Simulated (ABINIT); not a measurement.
## Beyond one shot: LiTaO3 (R3c)

Aim: iterate the self-energy on LiTaO3 (R3c) and follow the gap from cycle to cycle.

Method: LDA and many-body steps on it, plane waves, in ABINIT 10.8.3.

## (1) Set-up

Symmetry: R3c, No. 161, trigonal system. Conventional cell: a = 5.154 Å, b = 5.154 Å, c = 13.783 Å, α = 90.00°, β = 90.00°, γ = 120.00°. Li has 6 O at 2.04 to 2.31 Å nearest. Nearest to Ta lie 6 O at 1.91 to 2.07 Å. Nearest to O lie 2 Ta at 1.91 to 2.07 Å and 2 Li at 2.04 to 2.31 Å. Farther neighbours and most contacts between anions are not listed.

As a file:

```cif
data_structure
_symmetry_space_group_name_H-M 'P 1'
_symmetry_Int_Tables_number 1
_cell_length_a 5.4738
_cell_length_b 5.4738
_cell_length_c 5.4738
_cell_angle_alpha 56.171
_cell_angle_beta 56.171
_cell_angle_gamma 56.171
_cell_volume 105.69
loop_
_atom_site_label
_atom_site_type_symbol
_atom_site_fract_x
_atom_site_fract_y
_atom_site_fract_z
_atom_site_occupancy
Li1 Li 0.28080 0.28080 0.28080 1
Li2 Li 0.78080 0.78080 0.78080 1
Ta3 Ta 0.00090 0.00090 0.00090 1
Ta4 Ta 0.50090 0.50090 0.50090 1
O5 O 0.11927 0.36370 0.72643 1
O6 O 0.72643 0.11927 0.36370 1
O7 O 0.36370 0.72643 0.11927 1
O8 O 0.22643 0.86370 0.61927 1
O9 O 0.86370 0.61927 0.22643 1
O10 O 0.61927 0.22643 0.86370 1
```

The cell and positions come from the Crystallography Open Database and are kept as given unless a step says otherwise. Spin-orbit coupling is left out unless a step names it.

## (2) Empty states on the mesh, 2×2×2 mesh, 114 bands

This step: ABINIT 10.8.3; DFT, LDA, plane waves, norm-conserving pseudopotentials.

The sums over transitions need many empty states on a uniform mesh; this step solves for them.

run.abi

```
acell 3*1.0 Angstrom
rprim 
  2.576999999999 1.487831643701 4.594333333300
  -2.576999999999 1.487831643701 4.594333333300
  -0.000000000000 -2.975663287402 4.594333333300
ntypat 3
znucl 3 73 8
natom 10
typat 1 1 2 2 3 3 3 3 3 3
xred 
  0.280800000000 0.280800000000 0.280800000000
  0.780800000000 0.780800000000 0.780800000000
  0.000900000000 0.000900000000 0.000900000000
  0.500900000000 0.500900000000 0.500900000000
  0.119270000000 0.363700000000 0.726430000000
  0.726430000000 0.119270000000 0.363700000000
  0.363700000000 0.726430000000 0.119270000000
  0.226430000000 0.863700000000 0.619270000000
  0.863700000000 0.619270000000 0.226430000000
  0.619270000000 0.226430000000 0.863700000000
pp_dirpath "pseudos"
pseudos "Li.upf, Ta.upf, O.upf"
ecut 36
ngkpt 2 2 2
nshiftk 1
shiftk 0 0 0
kptopt 1
chksymbreak 0
iscf -2
irdden 1
istwfk *1
nband 114
nbdbuf 10
tolwfr 1e-09
nstep 60
prtvol 0
indata_prefix "in"
outdata_prefix "out"
tmpdata_prefix "tmp"
```

Started as:

```
OMP_NUM_THREADS=1 mpirun -n 4 abinit run.abi > log
```

Numbers of over 12 decimals in the logs are rounded to 6 here.

The log of the run:

```text
.Version 10.8.3 of ABINIT. v10.8.2 released Aug 2026.

 Symmetries : space group R3 c (#161); Bravais hR (rhombohedral)
[... echo of the input left out ...]
== DATASET  1 ==================================================================
-   mpi_nproc: 4, omp_nthreads: 1 (-1 if OMP is not activated)

--- !DatasetInfo
iteration_state: {dtset: 1, }
dimensions: {natom: 10, nkpt: 4, mband: 114, nsppol: 1, nspinor: 1, nspden: 1, mpw: 7372, }
cutoff_energies: {ecut:  36.0, pawecutdg:  -1.0, }
[...]
1.46769    1.51687    1.51687    1.55231    1.57299    1.57299    1.60258    1.60258
   1.60360    1.60750    1.62817    1.62817    1.64267    1.64267    1.65259    1.65259
   1.65262    1.71253
 prteigrs : prtvol=0 or 1, do not print more k-points.

== END DATASET(S) ==============================================================
================================================================================

 -outvars: echo values of variables after computation  --------
            nband         114
             nkpt           4
          spgroup         161
 [... the other variables as echoed above ...]

 Calculation completed.
```

Elapsed: 38 s, on 4 MPI ranks of Arm Neoverse V1, shared host; peak memory 0.41 GiB; 2.5 min of CPU time.

Numbers from this step:

```
gap                                                           : 3.817 eV
k of the valence top                                          : 0, 0, 0
k of the conduction bottom                                    : 0, 0, 0
least direct gap                                              : 3.817 eV
k points computed                                             : 4
lowest point of the top converged band, above the valence top : 38.36 eV
```

On this mesh the gap is 3.817 eV.

The density comes from a self-consistent run that is not shown.

## (3) Screening, 2×2×2 mesh, 104 bands, screening to 106.1 eV

The RPA dielectric matrix is built and inverted for each q.

This step: RPA screening on LDA, plane waves, norm-conserving pseudopotentials.

Edit run.abi of step 2 so:

```diff
@@ -28,10 +28,11 @@
 chksymbreak 0
-iscf -2
-irdden 1
 istwfk *1
-nband 114
-nbdbuf 10
-tolwfr 1e-09
-nstep 60
-prtvol 0
+occopt 1
+irdwfk 1
+optdriver 3
+nband 104
+ecuteps 3.9
+inclvkb 2
+awtr 1
+symchi 1
 indata_prefix "in"
```

The log of the run:

```text
.Version 10.8.3 of ABINIT. v10.8.2 released Aug 2026.

 Symmetries : space group R3 c (#161); Bravais hR (rhombohedral)
[... echo of the input left out ...]
== DATASET  1 ==================================================================
-   mpi_nproc: 4, omp_nthreads: 1 (-1 if OMP is not activated)

--- !DatasetInfo
iteration_state: {dtset: 1, }
dimensions: {natom: 10, nkpt: 4, mband: 104, nsppol: 1, nspinor: 1, nspden: 1, mpw: 7372, }
cutoff_energies: {ecut:  36.0, pawecutdg:  -1.0, }
electrons: {nelect:   6.80000000E+01, charge:   0.00000000E+00, occopt:   1.00000000E+00, tsmear:   1.00000000E-02, }

 SCREENING: Calculation of the susceptibility and dielectric matrices

 Based on a program developped by R.W. Godby, V. Olevano, G. Onida, and L. Reining.
 Incorporated in ABINIT by V. Olevano, G.-M. Rignanese, and M. Torrent.
.Using double precision arithmetic ; gwpc =  8

[... cell and pseudopotentials left out ...]
--------------------------------------------------------------------------------

 ==== K-mesh for the wavefunctions ====
 Number of points in the irreducible wedge :     4
[... list of points left out ...]
 Together with  6 symmetry operations and time-reversal symmetry
 yields     8 points in the full Brillouin Zone.

 ==== Q-mesh for the screening function ====
 Number of points in the irreducible wedge :     4
[... list of points left out ...]
 Together with  6 symmetry operations and time-reversal symmetry
 yields     8 points in the full Brillouin Zone.

 setmesh: FFT mesh size selected  =    40x   40x   40
          total number of points  =        64000

 vcoul_init : cutoff-mode = AUXILIARY_FUNCTION
 q-points for optical limit:   1
     1)      0.000010    0.000020    0.000030

- screening: taking advantage of time-reversal symmetry
- Maximum band index for partially occupied states nbvw = 34
- Remaining bands to be divided among processors   nbcw = 70
- Number of bands treated by each node ~17

 Number of electrons calculated from density =   68.0000; Expected =   68.0000
 average of density, n =  0.095339
 r_s =    1.3579
 omega_plasma =   29.7845 [eV]

 calculating chi0 at frequencies [eV] :
  1    0.000000E+00    0.000000E+00
  2    0.000000E+00    2.978453E+01

--------------------------------------------------------------------------------
  q-point number  1        q = ( 0.000000, 0.000000, 0.000000) [r.l.u.]
--------------------------------------------------------------------------------
[... chi0 elements left out ...]
 For q-point:  0.000010 0.000020 0.000030
  dielectric constant =   5.2606
  dielectric constant without local fields =   5.6746

  Average fulfillment of the sum rule on Im[epsilon] for q-point    1 :     45.99  [%]
[... wings left out ...]
  q-point number  2        q = ( 0.500000, 0.000000, 0.000000) [r.l.u.]
--------------------------------------------------------------------------------
[... chi0 elements left out ...]
  Average fulfillment of the sum rule on Im[epsilon] for q-point    2 :     54.49  [%]

 [... 2 further q-points ...]
```

Wall time 41 s (4 MPI ranks); peak memory 1.7 GiB; 2.8 min of CPU time.

Numbers from this step:

- ε∞ with local fields, on this mesh, along the program's q direction: 5.261
- the same without local fields: 5.675
- plasma frequency: 29.78 eV
- plane waves in the screening matrix: 277

Local fields lower ε∞ by 7 %. On a Γ-centred mesh this coarse the value itself is usually too large, while a short band sum pulls it down.

## (4) G0W0

The self-energy is evaluated for the states that the input lists, and the levels follow from it, in one-shot runs by the linearised quasiparticle equation.

This step: G0W0 on LDA, plane waves, norm-conserving pseudopotentials.

Edit run.abi of step 3 so:

```diff
@@ -31,8 +31,15 @@
 irdwfk 1
-optdriver 3
+optdriver 4
 nband 104
+gwcalctyp 0
+ecutsigx 36
+symsigma 1
+nkptgw 1
+kptgw 
+  0.0000000000 0.0000000000 0.0000000000
+bdgw 
+  33 36
 ecuteps 3.9
-inclvkb 2
-awtr 1
-symchi 1
+irdscr 1
+ppmodel 1
 indata_prefix "in"
```

The log of the run:

```text
.Version 10.8.3 of ABINIT. v10.8.2 released Aug 2026.

 Symmetries : space group R3 c (#161); Bravais hR (rhombohedral)
[... echo of the input left out ...]
== DATASET  1 ==================================================================
-   mpi_nproc: 4, omp_nthreads: 1 (-1 if OMP is not activated)

--- !DatasetInfo
iteration_state: {dtset: 1, }
dimensions: {natom: 10, nkpt: 4, mband: 104, nsppol: 1, nspinor: 1, nspden: 1, mpw: 7372, }
cutoff_energies: {ecut:  36.0, pawecutdg:  -1.0, }
electrons: {nelect:   6.80000000E+01, charge:   0.00000000E+00, occopt:   1.00000000E+00, tsmear:   1.00000000E-02, }

 SIGMA: Calculation of the GW corrections

 Based on a program developped by R.W. Godby, V. Olevano, G. Onida, and L. Reining.
 Incorporated in ABINIT by V. Olevano, G.-M. Rignanese, and M. Torrent.
.Using double precision arithmetic ; gwpc =  8

[... cell and pseudopotentials left out ...]
--------------------------------------------------------------------------------

 ==== K-mesh for the wavefunctions ====
 Number of points in the irreducible wedge :     4
[... list of points left out ...]
 Together with  6 symmetry operations and time-reversal symmetry
 yields     8 points in the full Brillouin Zone.

 ==== Q-mesh for screening function ====
 Number of points in the irreducible wedge :     4
[... list of points left out ...]
 Together with  6 symmetry operations and time-reversal symmetry
 yields     8 points in the full Brillouin Zone.

 vcoul_init : cutoff-mode = AUXILIARY_FUNCTION
 q-points for optical limit:   1
     1)      0.000010    0.000020    0.000030
 setmesh: FFT mesh size selected  =    60x   60x   60
          total number of points  =       216000

 Number of electrons calculated from density =   68.0000; Expected =   68.0000
 average of density, n =  0.095339
 r_s =    1.3579
 omega_plasma =   29.7845 [eV]

 === KS Band Gaps ===
  >>>> For spin  1
   Minimum direct gap =   3.8169 [eV], located at k-point      :   0.0000  0.0000  0.0000
   Fundamental gap    =   3.8169 [eV], Top of valence bands at :   0.0000  0.0000  0.0000
                                       Bottom of conduction at :   0.0000  0.0000  0.0000
 SIGMA fundamental parameters:
 PLASMON POLE MODEL  1
 number of plane-waves for SigmaX                 7325
 number of plane-waves for SigmaC and W            277
 number of plane-waves for wavefunctions          7325
 number of bands                                   104
 number of independent spin polarizations            1
 number of spinorial components                      1
 number of k-points in IBZ                           4
 number of q-points in IBZ                           4
 number of symmetry operations                       6
 number of k-points in BZ                            8
 number of q-points in BZ                            8
 number of frequencies for dSigma/dE                 9
 frequency step for dSigma/dE [eV]                0.25
 number of omega for Sigma on real axis              0
 max omega for Sigma on real axis  [eV]           0.00
 zcut for avoiding poles [eV]                     0.10

 EPSILON^-1 parameters (SCR file):
 dimension of the eps^-1 matrix on file            277
 dimension of the eps^-1 matrix used               277
 number of plane-waves for wavefunctions          7325
 number of bands                                   104
 number of q-points in IBZ                           4
 number of frequencies                               2
 number of real frequencies                          1
 number of imag frequencies                          1

 matrix elements of self-energy operator (all in [eV])

 Perturbative Calculation

--- !SelfEnergy_ee
iteration_state: {dtset: 1, }
kpoint     : [   0.000,    0.000,    0.000, ]
spin       : 1
KS_gap     :    3.817
QP_gap     :    5.889
Delta_QP_KS:    2.072
data: !SigmaeeData |
     Band     E0 <VxcDFT>   SigX SigC(E0)      Z dSigC/dE  Sig(E)    E-E0       E
       33   3.889 -19.702 -24.396   4.918   0.785  -0.274 -19.526   0.176   4.065
       34   3.889 -19.702 -24.396   4.918   0.785  -0.274 -19.526   0.176   4.065
       35   7.706 -15.956  -9.774  -3.485   0.834  -0.199 -13.708   2.248   9.954
       36   7.706 -15.956  -9.774  -3.485   0.834  -0.199 -13.708   2.248   9.954

== END DATASET(S) ==============================================================
================================================================================

 -outvars: echo values of variables after computation  --------
           etotal      0.0000000000E+00
            nband         104
             nkpt           4
          spgroup         161
 [... the other variables as echoed above ...]

 Calculation completed.
```

The job ended after 5.6 s (4 MPI ranks; peak memory 0.84 GiB).

Numbers from this step:

| Quantity | Value |
| --- | --- |
| G0W0 gap on the points computed | 5.889 eV |
| starting gap on the mesh | 3.817 eV |
| k of the valence top | 0, 0, 0 |
| k of the conduction bottom | 0, 0, 0 |
| Z at the valence top | 0.785 |
| Z at the conduction bottom | 0.834 |
| least direct G0W0 gap on the computed points | 5.889 eV |

The gap on the mesh goes from 3.82 eV to 5.89 eV, a correction of +2.07 eV.

## (5) evGW0, cycle 1

This step: evGW0 on LDA, plane waves, norm-conserving pseudopotentials.

Edit run.abi of step 4 so:

```diff
@@ -33,10 +33,16 @@
 nband 104
-gwcalctyp 0
+gwcalctyp 10
 ecutsigx 36
 symsigma 1
-nkptgw 1
+nkptgw 4
 kptgw 
   0.0000000000 0.0000000000 0.0000000000
+  0.5000000000 0.0000000000 0.0000000000
+  0.5000000000 0.5000000000 0.0000000000
+  0.5000000000 0.5000000000 0.5000000000
 bdgw 
-  33 36
+  17 46
+  17 46
+  17 46
+  17 46
 ecuteps 3.9
```

The log of the run:

```text
.Version 10.8.3 of ABINIT. v10.8.2 released Aug 2026.

 Symmetries : space group R3 c (#161); Bravais hR (rhombohedral)
[... echo of the input left out ...]
== DATASET  1 ==================================================================
-   mpi_nproc: 4, omp_nthreads: 1 (-1 if OMP is not activated)

--- !DatasetInfo
iteration_state: {dtset: 1, }
dimensions: {natom: 10, nkpt: 4, mband: 104, nsppol: 1, nspinor: 1, nspden: 1, mpw: 7372, }
cutoff_energies: {ecut:  36.0, pawecutdg:  -1.0, }
electrons: {nelect:   6.80000000E+01, charge:   0.00000000E+00, occopt:   1.00000000E+00, tsmear:   1.00000000E-02, }

 SIGMA: Calculation of the GW corrections

 Based on a program developped by R.W. Godby, V. Olevano, G. Onida, and L. Reining.
 Incorporated in ABINIT by V. Olevano, G.-M. Rignanese, and M. Torrent.
.Using double precision arithmetic ; gwpc =  8

[... cell and pseudopotentials left out ...]
--------------------------------------------------------------------------------

 ==== K-mesh for the wavefunctions ====
 Number of points in the irreducible wedge :     4
[... list of points left out ...]
 Together with  6 symmetry operations and time-reversal symmetry
 yields     8 points in the full Brillouin Zone.

 ==== Q-mesh for screening function ====
 Number of points in the irreducible wedge :     4
[... list of points left out ...]
 Together with  6 symmetry operations and time-reversal symmetry
 yields     8 points in the full Brillouin Zone.

 vcoul_init : cutoff-mode = AUXILIARY_FUNCTION
 q-points for optical limit:   1
     1)      0.000010    0.000020    0.000030
 setmesh: FFT mesh size selected  =    60x   60x   60
          total number of points  =       216000

 Number of electrons calculated from density =   68.0000; Expected =   68.0000
[...]
--- !SelfEnergy_ee
iteration_state: {dtset: 1, }
kpoint     : [   0.500,    0.500,    0.000, ]
spin       : 1
KS_gap     :    4.122
QP_gap     :    6.218
Delta_QP_KS:    2.096
data: !SigmaeeData |
     Band     E_DFT   <VxcDFT>   E(N-1)  <Hhartree>   SigX  SigC[E(N-1)]    Z     dSigC/dE  Sig[E(N)]  DeltaE  E(N)_pert E(N)_diago
[...]
--- !SelfEnergy_ee
iteration_state: {dtset: 1, }
kpoint     : [   0.500,    0.500,    0.500, ]
spin       : 1
KS_gap     :    5.473
QP_gap     :    7.587
Delta_QP_KS:    2.114
data: !SigmaeeData |
     Band     E_DFT   <VxcDFT>   E(N-1)  <Hhartree>   SigX  SigC[E(N-1)]    Z     dSigC/dE  Sig[E(N)]  DeltaE  E(N)_pert E(N)_diago
[...]
45    13.782   -18.007    13.782    31.790   -11.238    -3.666     0.827    -0.209   -15.441     2.567    16.349    16.886
       46    13.782   -18.007    13.782    31.790   -11.238    -3.666     0.827    -0.209   -15.441     2.567    16.349    16.886

 New Fermi energy :        2.667058E-01 Ha ,    7.257435E+00 eV

 === QP Band Gaps ===
  >>>> For spin  1
   Minimum direct gap =   6.2892 [eV], located at k-point      :   0.0000  0.0000  0.0000
   Fundamental gap    =   6.2892 [eV], Top of valence bands at :   0.0000  0.0000  0.0000
                                       Bottom of conduction at :   0.0000  0.0000  0.0000

 writing QP data on file : out_QPS

 Convergence of QP corrections
 >>>>> For spin  1 <<<<<
.  kptgw no:  1; Maximum DeltaE = (   0.060   0.000) for band index: 27
.  kptgw no:  2; Maximum DeltaE = (   0.001  -0.000) for band index: 28
.  kptgw no:  3; Maximum DeltaE = (  -0.006  -0.000) for band index: 26
.  kptgw no:  4; Maximum DeltaE = (   0.045  -0.000) for band index: 30

== END DATASET(S) ==============================================================
================================================================================

 -outvars: echo values of variables after computation  --------
           etotal      0.0000000000E+00
            nband         104
             nkpt           4
          spgroup         161
 [... the other variables as echoed above ...]

 Calculation completed.
```

It took 88 s on 4 MPI ranks; peak memory 2.7 GiB.

This step gave:

- quasiparticle gap on the mesh: 6.289 eV
- gap of the density functional on the mesh: 3.817 eV
- k of the valence top: 0, 0, 0
- k of the conduction bottom: 0, 0, 0
- Z at the valence top: 0.785
- Z at the conduction bottom: 0.834
- least direct quasiparticle gap on the computed points: 6.289 eV

Against G0W0 in ABINIT (2×2×2 mesh, 104 bands, screening to 106.1 eV, Godby-Needs plasmon pole), the gap moves by +0.400 eV. This first cycle still uses the starting levels; it takes the full correction, at all points of the mesh, and its linearised value is 5.889 eV.

## (6) evGW0, cycle 2

The corrected levels of the last cycle go back in.

Edit run.abi of step 5 so:

```diff
@@ -50,2 +50,3 @@
 ppmodel 1
+irdqps 1
 indata_prefix "in"
```

The log of the run:

```text
.Version 10.8.3 of ABINIT. v10.8.2 released Aug 2026.

 Symmetries : space group R3 c (#161); Bravais hR (rhombohedral)
[... echo of the input left out ...]
== DATASET  1 ==================================================================
-   mpi_nproc: 4, omp_nthreads: 1 (-1 if OMP is not activated)

--- !DatasetInfo
iteration_state: {dtset: 1, }
dimensions: {natom: 10, nkpt: 4, mband: 104, nsppol: 1, nspinor: 1, nspden: 1, mpw: 7372, }
cutoff_energies: {ecut:  36.0, pawecutdg:  -1.0, }
[...]
.  kptgw no:  2; Maximum DeltaE = (   0.037   0.000) for band index: 28
.  kptgw no:  3; Maximum DeltaE = (   0.038   0.000) for band index: 26
.  kptgw no:  4; Maximum DeltaE = (   0.051   0.001) for band index: 27

== END DATASET(S) ==============================================================
================================================================================

 -outvars: echo values of variables after computation  --------
           etotal      0.0000000000E+00
            nband         104
             nkpt           4
          spgroup         161
 [... the other variables as echoed above ...]

 Calculation completed.
```

Wall time 88 s (4 MPI ranks); peak memory 2.7 GiB; 5.9 min of CPU time.

This step gave:

| Item | Value |
| --- | --- |
| quasiparticle gap on the mesh | 6.151 eV |
| gap of the density functional on the mesh | 3.817 eV |
| k of the valence top | 0, 0, 0 |
| k of the conduction bottom | 0, 0, 0 |
| least direct quasiparticle gap on the computed points | 6.151 eV |

Against the cycle before, the gap moves by −0.138 eV.

(Part 1 of 3 ends here.)

[Paths, hosts, dates, memory and timing lines, banners, echoed tables and standing remarks are left out of the program output.]

[Logs are printed without paths, hosts, clocks, repeated set-up lines and the standing remarks that a program may print on its own settings, such as how far it seeks lower states.]

[Runs of the session that timed out or met a known fault of the program may be left out.]

[Hosts, paths, dates, database ids (printed as entryN), source tags and the programs' standing remarks are cut or masked in the printed files.]

[G0W0 gaps are taken among the corrected bands and points alone; a level outside them can change the order at an edge.]

[Where the unnamed code stands beside ABINIT at settings called matched, ABINIT's density can come from a denser mesh and the files from another edition; pairs whose starting gaps differed by over 0.03 eV were left out, so agreement reads better than it is.]
